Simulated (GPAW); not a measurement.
# PtS2 (P-3m1): G0W0 on several meshes in GPAW

How does the mesh move the gap of PtS2 (P-3m1)?

Calculated with GPAW 26.7.0; PBE and many-body steps on it, plane waves.

## 1. Set-up

The structure is trigonal, space group P-3m1 (No. 164). Conventional cell: a = 3.549 Å, b = 3.549 Å, c = 5.597 Å, α = 90.00°, β = 90.00°, γ = 120.00°. Nearest to Pt lie 6 S at 2.39 Å. Nearest to S lie 3 Pt at 2.39 Å. Farther neighbours and most contacts between anions are not listed.

As a file:

```xyz
3
Lattice="3.5487 0.0000 0.0000 -1.7744 3.0733 0.0000 0.0000 0.0000 5.5971" Properties=species:S:1:pos:R:3 pbc="T T T"
Pt    0.0000    0.0000    0.0000
S     1.7744    1.0244    4.3638
S     0.0000    2.0489    1.2332
```

The cell and positions are those that the Materials Project relaxed with its own functionals (PBE, PBE+U or r2SCAN), kept fixed. Spin-orbit coupling is left out unless a step names it.

## 2. Empty states on the mesh, 3×3×2 mesh, 402 bands

This step: GPAW 26.7.0; DFT, PBE, plane waves, PAW.

The sums over transitions need many empty states on a uniform mesh; this step solves for them.

Input file run.py:

```python
import json
import numpy as np
from gpaw.mpi import world
from gpaw import GPAW

calc = GPAW('gs.gpw').fixed_density(kpts={'size': (3, 3, 2), 'gamma': True},
    parallel={'domain': 1, 'band': 1},
    txt='nscf.txt')
calc.diagonalize_full_hamiltonian(nbands=402)
calc.write('full.gpw', mode='all')
res = {}
kpts = calc.get_ibz_k_points()
res['kpts'] = kpts
res['eigenvalues'] = [calc.get_eigenvalues(kpt=k) for k in range(len(kpts))]
res['n_electrons'] = calc.get_number_of_electrons()

if world.rank == 0:
    with open('result.json', 'w') as f:
        json.dump(res, f, default=lambda x: x.tolist())
```

On the command line:

```console
$ mpirun -n 4 gpaw python run.py
```

Numbers of over 12 decimals in the logs are rounded to 6 here.

Log:

```text
Diagonalizing LCAO Hamiltonian
Converting LCAO to pw mode
convergence criteria:
- Maximum integral of absolute [eigenst]ate change: 4e-08 eV^2 / valence electron
maximum number of iterations: 100

SCF iterations
|iter     |     time |      energy | eigst |  dens |
|iter:   1|  |             | +0.85 |       |
|iter:   2|  |             | -0.60 |       |
|iter:   3|  |             | -2.13 |       |
[...]
|iter:   7|  |             | -6.30 |       |
|iter:   8|  |             | -7.21 |       |
|iter:   9|  |             | -7.62c|       |
SCF steps: 9
  __  _  _
 | _ |_)|_||  |
 |__||  | ||/\| - 26.7.0

Input parameters:
  mode=PW(ecut=450.000000),
  convergence={'density': 1e-06, 'bands': -3},
  gpts=array([18, 18, 28]),
  kpts=MonkhorstPack(size=(3, 3, 2), gamma=True),
  maxiter=100,
  nbands=21,
  occupations=Occupations(name='fermi-dirac', width=0.001, fixmagmom=False),
  parallel={'domain': 1, 'band': 1},
  xc=XC(name='PBE')
Matrix size: 1315x1315
# Writing to full.gpw (mode='all')
  [... matrices ...]

timing:  # [seconds]
  Total: 6.456  # ━━━━━━━━━━━━━━━━━━━━━━━━━━━━━━━━━━━━━━━━━━━━━━━━━━━━━━━━━━━
```

It took 10 s on 4 MPI ranks of Arm Neoverse V1, shared host; peak memory 1.1 GiB; 40 s of CPU time.

This step gave:

* gap: 1.520 eV
* k of the valence top: 0, 0, 0
* k of the conduction bottom: 0.3333, 0.3333, 0
* least direct gap: 2.400 eV
* k points computed: 6
* lowest point of the top converged band, above the valence top: 187.6810 eV

On this mesh the gap is 1.520 eV.

## 3. 3×3×2

G0W0 replaces the xc potential by the self-energy, built once from these orbitals. Only a window of levels is corrected, while the sums run over the empty bands that the input names.

This step: G0W0 on PBE, plane waves, PAW.

Input file run.py:

```python
import json
import numpy as np
from gpaw.mpi import world
from gpaw.response.g0w0 import G0W0

gw = G0W0('full.gpw',
    filename='gw',
    kpts=[0, 3, 4],
    bands=(12, 16),
    ecut=60,
    nbands=64,
    integrate_gamma='WS',
    ppa=True)
gw.calculate()
res = {mode: {k: v for k, v in r.items() if k != 'sigma_eskwn'}
       for mode, r in gw.all_results.items()}

if world.rank == 0:
    with open('result.json', 'w') as f:
        json.dump(res, f, default=lambda x: x.tolist())
```

On the command line:

```console
$ mpirun -n 4 gpaw python run.py
```

Log:

```text
Using integrator: PointIntegrator
FrequencyGridDescriptor(from 0.000+0.000j to 0.000+27.211j eV, 2 points)
Nonperiodic BCs:  [False False False]
Using integrator: PointIntegrator
FrequencyGridDescriptor(from 0.000+0.000j to 0.000+27.211j eV, 2 points)
Nonperiodic BCs:  [False False False]
  ___  _ _ _
 |   || | | |
 | | || | | |
 |__ ||_____|
 |___|

BZ k-points: Symmetries present (total): 12

  [... matrices ...]
18 k-points: 3 x 3 x 2 Monkhorst-Pack grid + [0.000000,0.000000,1/4]
6 k-points in the irreducible part of the Brillouin zone
       k-points in crystal coordinates                weights
   0:     0.00000000    0.00000000    0.00000000          1/18
   1:     0.00000000    0.00000000    0.50000000          1/18
   2:     0.33333333    0.00000000    0.00000000          6/18
   3:     0.33333333    0.00000000    0.50000000          6/18
   4:     0.33333333    0.33333333    0.00000000          2/18
   5:     0.33333333    0.33333333    0.50000000          2/18

Distributing spins, k-points and bands (1 x 3 x 4) over 4 processes
Number of blocks: 1

Quasi particle states:
k-points (IBZ indices): [0, 3, 4]
Band range: (12, 16)
  [... matrices ...]
Computational parameters:
Plane wave cut-off: 60 eV
Number of bands: 64
Coulomb cutoff: None
Broadening: 0.1 eV

fxc modes: GW
Kernel: RPA
Using Godby-Needs plasmon-pole approximation:
  Fitting energy: i*E0, E0 = 1.000 Hartree
Summing all q:

Calculating screened Coulomb potential
No Coulomb truncation
FrequencyGridDescriptor(from 0.000+0.000j to 0.000+27.211j eV, 2 points)
Removing empty qpoint cache files...

Calculating chi0 body with:
    Ground state adapter containing:
    Number of spins: 1
    Number of kpoints: 18
    Number of irreducible kpoints: 6
    Number of completely occupied states: 14
    Number of partially occupied states: 14
    Occupied states memory: 1.93798828125 M / cpu

    Linear response parametrization:
    q_c: [0.0, 0.0, 0.0]
    Number of frequency points: 2
    Planewave cutoff: 60.0
    Number of bands: 64
    Number of planewaves: 67
    Broadening (eta): 1e-06
    comm.size: 4
    kncomm.size: 4
    blockcomm.size: 1

    Memory estimate of potentially large arrays:
        chi0_wGG: 0.136993 M / cpu
Integrating chi0 body.

Symmetries of q_c:
    Direct symmetries (Uq -> q): 12
    Indirect symmetries (TUq -> q): 0
In total 12 allowed symmetries.

  [... matrices ...]
6 groups of equivalent kpoints. 66.666667% reduction.

Integral kind: response function
Integrating chi0 head and wings.

Symmetries of q_c:
    Direct symmetries (Uq -> q): 12
    Indirect symmetries (TUq -> q): 0
In total 12 allowed symmetries.

  [... matrices ...]
6 groups of equivalent kpoints. 66.666667% reduction.

Integral kind: response function wings

Calculating chi0 body with:
    Ground state adapter containing:
    Number of spins: 1
    Number of kpoints: 18
    Number of irreducible kpoints: 6
    Number of completely occupied states: 14
    Number of partially occupied states: 14
    Occupied states memory: 1.93798828125 M / cpu

[... the further q-points ...]

Results:
f:      Occupation numbers
eps:     KS-eigenvalues [eV]
vxc:     KS vxc [eV]
exx:     Exact exchange [eV]
sigma:   Self-energies [eV]
dsigma:  Self-energy derivatives
Z:       Renormalization factors
qp:      QP-energies [eV]

k-point 0 (0): (0.000, 0.000, 0.000)                GW
band       f     eps     vxc     exx   sigma  dsigma       Z      qp
                                                                   GW
  12   1.000   5.001 -16.374 -18.342   2.005  -0.277   0.783   5.030
  13   1.000   5.485 -15.785 -17.152   1.506  -0.284   0.779   5.593
  14   0.000   8.320 -20.684 -17.022  -2.313  -0.278   0.783   9.376
  15   0.000   8.320 -20.684 -17.022  -2.314  -0.278   0.783   9.376

k-point 1 (3): (0.333, 0.000, 0.500)                GW
band       f     eps     vxc     exx   sigma  dsigma       Z      qp
                                                                   GW
  12   1.000   4.420 -19.595 -22.718   3.188  -0.280   0.781   4.471
  13   1.000   4.917 -18.754 -21.486   2.832  -0.285   0.778   4.995
[...]
k-point 2 (4): (0.333, 0.333, 0.000)                GW
band       f     eps     vxc     exx   sigma  dsigma       Z      qp
                                                                   GW
[...]
13   1.000   4.604 -21.551 -25.217   3.808  -0.286   0.777   4.714
  14   0.000   7.005 -20.259 -16.574  -2.517  -0.266   0.790   7.927
  15   0.000   7.005 -20.258 -16.574  -2.517  -0.266   0.790   7.926
```

It took 8.5 s on 4 MPI ranks; peak memory 1.1 GiB; 34 s of CPU time.

This step gave:

```yaml
g0w0_gap_on_the_points_computed: 2.334 eV
least_direct_g0w0_gap_on_the_computed_points: 3.212 eV
z_at_the_valence_top: 0.7789
z_at_the_conduction_bottom: 0.7898
starting_gap_on_the_mesh: 1.520 eV
k_of_the_valence_top: 0, 0, 0
k_of_the_conduction_bottom: 0.3333, 0.3333, 0
```

The gap on the mesh goes from 1.52 eV to 2.33 eV, a correction of +0.81 eV.

## 4. Empty states on the mesh, 6×6×4 mesh, 74 bands

This step: DFT, PBE, plane waves, PAW.

Input file run.py:

```python
import json
import numpy as np
from gpaw.mpi import world
from gpaw import GPAW

calc = GPAW('gs.gpw').fixed_density(kpts={'size': (6, 6, 4), 'gamma': True},
    nbands=86,
    convergence={'bands': 74},
    txt='nscf.txt')
calc.write('full.gpw', mode='all')
res = {}
kpts = calc.get_ibz_k_points()
res['kpts'] = kpts
res['eigenvalues'] = [calc.get_eigenvalues(kpt=k) for k in range(len(kpts))]
res['n_electrons'] = calc.get_number_of_electrons()

if world.rank == 0:
    with open('result.json', 'w') as f:
        json.dump(res, f, default=lambda x: x.tolist())
```

On the command line:

```console
$ mpirun -n 4 gpaw python run.py
```

Log:

```text
Diagonalizing LCAO Hamiltonian
Converting LCAO to pw mode
convergence criteria:
- Maximum integral of absolute [eigenst]ate change: 4e-08 eV^2 / valence electron
maximum number of iterations: 100

SCF iterations
|iter     |     time |      energy | eigst |  dens |
|iter:   1|  |             | +3.79 |       |
|iter:   2|  |             | +2.59 |       |
|iter:   3|  |             | +1.46 |       |
[...]
|iter:  12|  |             | -6.71 |       |
|iter:  13|  |             | -7.27 |       |
|iter:  14|  |             | -7.72c|       |
SCF steps: 14
  __  _  _
 | _ |_)|_||  |
 |__||  | ||/\| - 26.7.0

Input parameters:
  mode=PW(ecut=450.000000),
  convergence={'bands': 74},
  gpts=array([18, 18, 28]),
  kpts=MonkhorstPack(size=(6, 6, 4), gamma=True),
  maxiter=100,
  nbands=86,
  occupations=Occupations(name='fermi-dirac', width=0.001, fixmagmom=False),
  parallel={},
  xc=XC(name='PBE')
# Writing to full.gpw (mode='all')
  [... matrices ...]

timing:  # [seconds]
  Total: 0.043  # ━━━━━━━━━━━━━━━━━━━━━━━━━━━━━━━━━━━━━━━━━━━━━━━━━━━━━━━━━━━
```

Wall time 23 s (4 MPI ranks); peak memory 0.71 GiB; 90 s of CPU time.

Numbers from this step:

```yaml
gap: 1.304 eV
k_of_the_valence_top: 0.1667, 0, -0.25
k_of_the_conduction_bottom: 0.3333, 0, -0.25
least_direct_gap: 1.618 eV
k_points_computed: 24
lowest_point_of_the_top_converged_band_above_the_valence_top: 48.80 eV
```

On this mesh the gap is 1.304 eV.

## 5. 6×6×4

This step: G0W0 on PBE, plane waves, PAW.

Input file run.py:

```python
import json
import numpy as np
from gpaw.mpi import world
from gpaw.response.g0w0 import G0W0

gw = G0W0('full.gpw',
    filename='gw',
    kpts=[0, 3, 10],
    bands=(12, 16),
    ecut=60,
    nbands=64,
    integrate_gamma='WS',
    ppa=True)
gw.calculate()
res = {mode: {k: v for k, v in r.items() if k != 'sigma_eskwn'}
       for mode, r in gw.all_results.items()}

if world.rank == 0:
    with open('result.json', 'w') as f:
        json.dump(res, f, default=lambda x: x.tolist())
```

On the command line:

```console
$ mpirun -n 4 gpaw python run.py
```

Log:

```text
Using integrator: PointIntegrator
FrequencyGridDescriptor(from 0.000+0.000j to 0.000+27.211j eV, 2 points)
Nonperiodic BCs:  [False False False]
Using integrator: PointIntegrator
FrequencyGridDescriptor(from 0.000+0.000j to 0.000+27.211j eV, 2 points)
Nonperiodic BCs:  [False False False]
  ___  _ _ _
 |   || | | |
 | | || | | |
 |__ ||_____|
 |___|

BZ k-points: Symmetries present (total): 12

  [... matrices ...]
144 k-points: 6 x 6 x 4 Monkhorst-Pack grid + [1/12,1/12,1/8]
24 k-points in the irreducible part of the Brillouin zone
       k-points in crystal coordinates                weights
   0:     0.00000000    0.00000000    0.00000000          1/144
   1:     0.00000000    0.00000000    0.25000000          2/144
   2:     0.00000000    0.00000000    0.50000000          1/144
[...]
9:     0.33333333   -0.16666667    0.50000000          6/144
          ...
  23:     0.50000000    0.50000000    0.50000000          3/144

Distributing spins, k-points and bands (1 x 3 x 4) over 4 processes
Number of blocks: 1

Quasi particle states:
k-points (IBZ indices): [0, 3, 10]
Band range: (12, 16)
  [... matrices ...]
Computational parameters:
Plane wave cut-off: 60 eV
Number of bands: 64
Coulomb cutoff: None
Broadening: 0.1 eV

fxc modes: GW
Kernel: RPA
Using Godby-Needs plasmon-pole approximation:
  Fitting energy: i*E0, E0 = 1.000 Hartree
Summing all q:

Calculating screened Coulomb potential
No Coulomb truncation
FrequencyGridDescriptor(from 0.000+0.000j to 0.000+27.211j eV, 2 points)
Removing empty qpoint cache files...

Calculating chi0 body with:
    Ground state adapter containing:
    Number of spins: 1
    Number of kpoints: 144
    Number of irreducible kpoints: 24
    Number of completely occupied states: 14
[...]
comm.size: 4
    kncomm.size: 4
    blockcomm.size: 1

    Memory estimate of potentially large arrays:
        chi0_wGG: 0.136993 M / cpu
Integrating chi0 body.

Symmetries of q_c:
    Direct symmetries (Uq -> q): 12
    Indirect symmetries (TUq -> q): 0
In total 12 allowed symmetries.

  [... matrices ...]
24 groups of equivalent kpoints. 83.333333% reduction.

Integral kind: response function
Integrating chi0 head and wings.

Symmetries of q_c:
    Direct symmetries (Uq -> q): 12
    Indirect symmetries (TUq -> q): 0
In total 12 allowed symmetries.

  [... matrices ...]
24 groups of equivalent kpoints. 83.333333% reduction.

Integral kind: response function wings

Calculating chi0 body with:
    Ground state adapter containing:
    Number of spins: 1
    Number of kpoints: 144
    Number of irreducible kpoints: 24
    Number of completely occupied states: 14
    Number of partially occupied states: 14
[... the further q-points ...]

Results:
f:      Occupation numbers
eps:     KS-eigenvalues [eV]
vxc:     KS vxc [eV]
exx:     Exact exchange [eV]
sigma:   Self-energies [eV]
dsigma:  Self-energy derivatives
Z:       Renormalization factors
qp:      QP-energies [eV]

k-point 0 (0): (0.000, 0.000, 0.000)                GW
band       f     eps     vxc     exx   sigma  dsigma       Z      qp
                                                                   GW
  12   1.000   5.001 -16.374 -18.249   2.026  -0.281   0.780   5.119
  13   1.000   5.485 -15.785 -17.440   1.810  -0.287   0.777   5.605
  14   0.000   8.320 -20.684 -16.884  -2.514  -0.280   0.781   9.325
[...]
k-point 1 (3): (0.167, 0.000, -0.250)                GW
band       f     eps     vxc     exx   sigma  dsigma       Z      qp
                                                                   GW
[...]
k-point 2 (10): (0.333, 0.000, -0.250)                GW
band       f     eps     vxc     exx   sigma  dsigma       Z      qp
                                                                   GW
[...]
14   0.000   6.976 -20.486 -17.097  -2.313  -0.264   0.791   7.827
  15   0.000   7.960 -20.271 -16.384  -2.631  -0.280   0.781   8.942
```

It took 91 s on 4 MPI ranks; peak memory 1.4 GiB; 6.1 min of CPU time.

Numbers from this step:

```yaml
g0w0_gap_on_the_points_computed: 1.952 eV
least_direct_g0w0_gap_on_the_computed_points: 2.281 eV
z_at_the_valence_top: 0.7797
z_at_the_conduction_bottom: 0.7914
starting_gap_on_the_mesh: 1.304 eV
k_of_the_valence_top: 0.1667, 0, -0.25
k_of_the_conduction_bottom: 0.3333, 0, -0.25
```

Against G0W0 in GPAW (3×3×2 mesh, 64 bands, screening to 60 eV, Godby-Needs plasmon pole), the gap moves by −0.381 eV.

## 6. The runs together

Times are wall times on 4 MPI ranks of Arm Neoverse V1, shared host, good to a factor of about two.

```csv
run,mesh,bands,screening cutoff (eV),DFT gap (eV),gap on the mesh (eV),direct (eV),time
3×3×2,3×3×2,64,60,1.520,2.334,3.212,8.5 s
6×6×4,6×6×4,64,60,1.304,1.952,2.281,91 s
```

## 7. Summary of results

```json
{
  "3×3×2": "2.334 eV",
  "6×6×4": "1.952 eV",
  "known limits": "not at the basis limit; no spin polarisation; d states lean on the start; no spin-orbit coupling; coarse k mesh"
}
```

In words: 6×6×4: −0.381 eV against 3×3×2, −0.216 eV of it in the start. Bands and cutoff are finite, so the gap is not at the basis limit. The miss can reach some tenths of an eV and take either sign; the mesh is an error of its own. These stock PAW sets were not made for GW. In the G0W0 runs levels were corrected at 3 k points alone, so a gap called «on the mesh» is the least over those, and an edge elsewhere would be missed. A denser mesh or path gives a starting gap of 1.30 eV: the GW mesh misses a band edge, so its gaps are not the fundamental one. The 3×3×2 mesh is coarse for this cell, which bears on the long-range parts of exchange and screening. The runs have no spin polarisation. For a closed low-spin shell that is the natural state; where a d or f shell is open it is a constraint, and the gap is then not the crystal's own. With d states at the gap, one-shot GW leans hard on its start. The many-body steps are scalar-relativistic: spin-orbit coupling is not in them.

[Paths, hosts, dates, memory and timing lines, banners, echoed tables and standing remarks are left out of the program output.]

[Logs are printed without paths, hosts, clocks, repeated set-up lines and the standing remarks that a program may print on its own settings, such as how far it seeks lower states.]

[Runs of the session that timed out or met a known fault of the program may be left out.]

[Hosts, paths, dates, database ids (printed as entryN), source tags and the programs' standing remarks are cut or masked in the printed files.]
